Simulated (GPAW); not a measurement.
# Calculated records

Some values are withheld and marked by numbers in brackets.

```
Angle-resolved view of monolayer GaS
1.0
     3.58500    0.00000    0.00000
    -1.79250    3.10470    0.00000
     0.00000    0.00000   19.65000
S Ga
2 2
Direct
  0.66667 0.33333 0.61846
  0.66667 0.33333 0.38154
  0.33333 0.66667 0.56235
  0.33333 0.66667 0.43765
# method: DFT, PBEsol, PAW datasets of GPAW, plane waves, scalar-relativistic
# program: GPAW 26.7.0
# settings of one run: cutoff 420 eV, 12×12×1 k-mesh, Fermi-Dirac occupations, smearing width 0.02 eV, gpaw pw, DOS method Gaussian, spectral half width 0.1 eV, supercell matrix ([1, 0, 0], [0, 1, 0], [0, 0, 1]), primitive lattice ([3.585, 0.0, 0.0], [-1.7925, 3.104701, 0.0], [0.0, 0.0, 19.65]) Å, weights of the smooth orbitals' Fourier coefficients, renormalised
# cost: 2 runs, 74 s in all on 4 MPI ranks of Intel Xeon Platinum 8488C (Sapphire Rapids), shared host (the runs of this entry)
# notes: The affinity uses the Kohn–Sham gap, which is too small, so the true affinity is lower and the true ionisation potential usually higher.
# ionisation potential: [2]
# electron affinity (Kohn–Sham): [1]
```

Fill in the bracketed values.

[1] electron affinity (Kohn–Sham) (GaS): 3.84 eV. The valence top of monolayer GaS lies 6.32 eV below the vacuum and the lowest empty level 3.84 eV.
[2] ionisation potential (GaS): 6.32 eV. The valence top of monolayer GaS lies 6.32 eV below the vacuum and the lowest empty level 3.84 eV.

[Logs are printed without paths, hosts, clocks, repeated set-up lines and the standing remarks that a program may print on its own settings, such as how far it seeks lower states.]

[Hosts, paths, dates, database ids (printed as entryN), source tags and the programs' standing remarks are cut or masked in the printed files.]

[Maps of the electrostatic potential energy from the unnamed code leave out the sawtooth potential of an applied field or a dipole correction, so their vacuum need not be flat; work functions include it.]
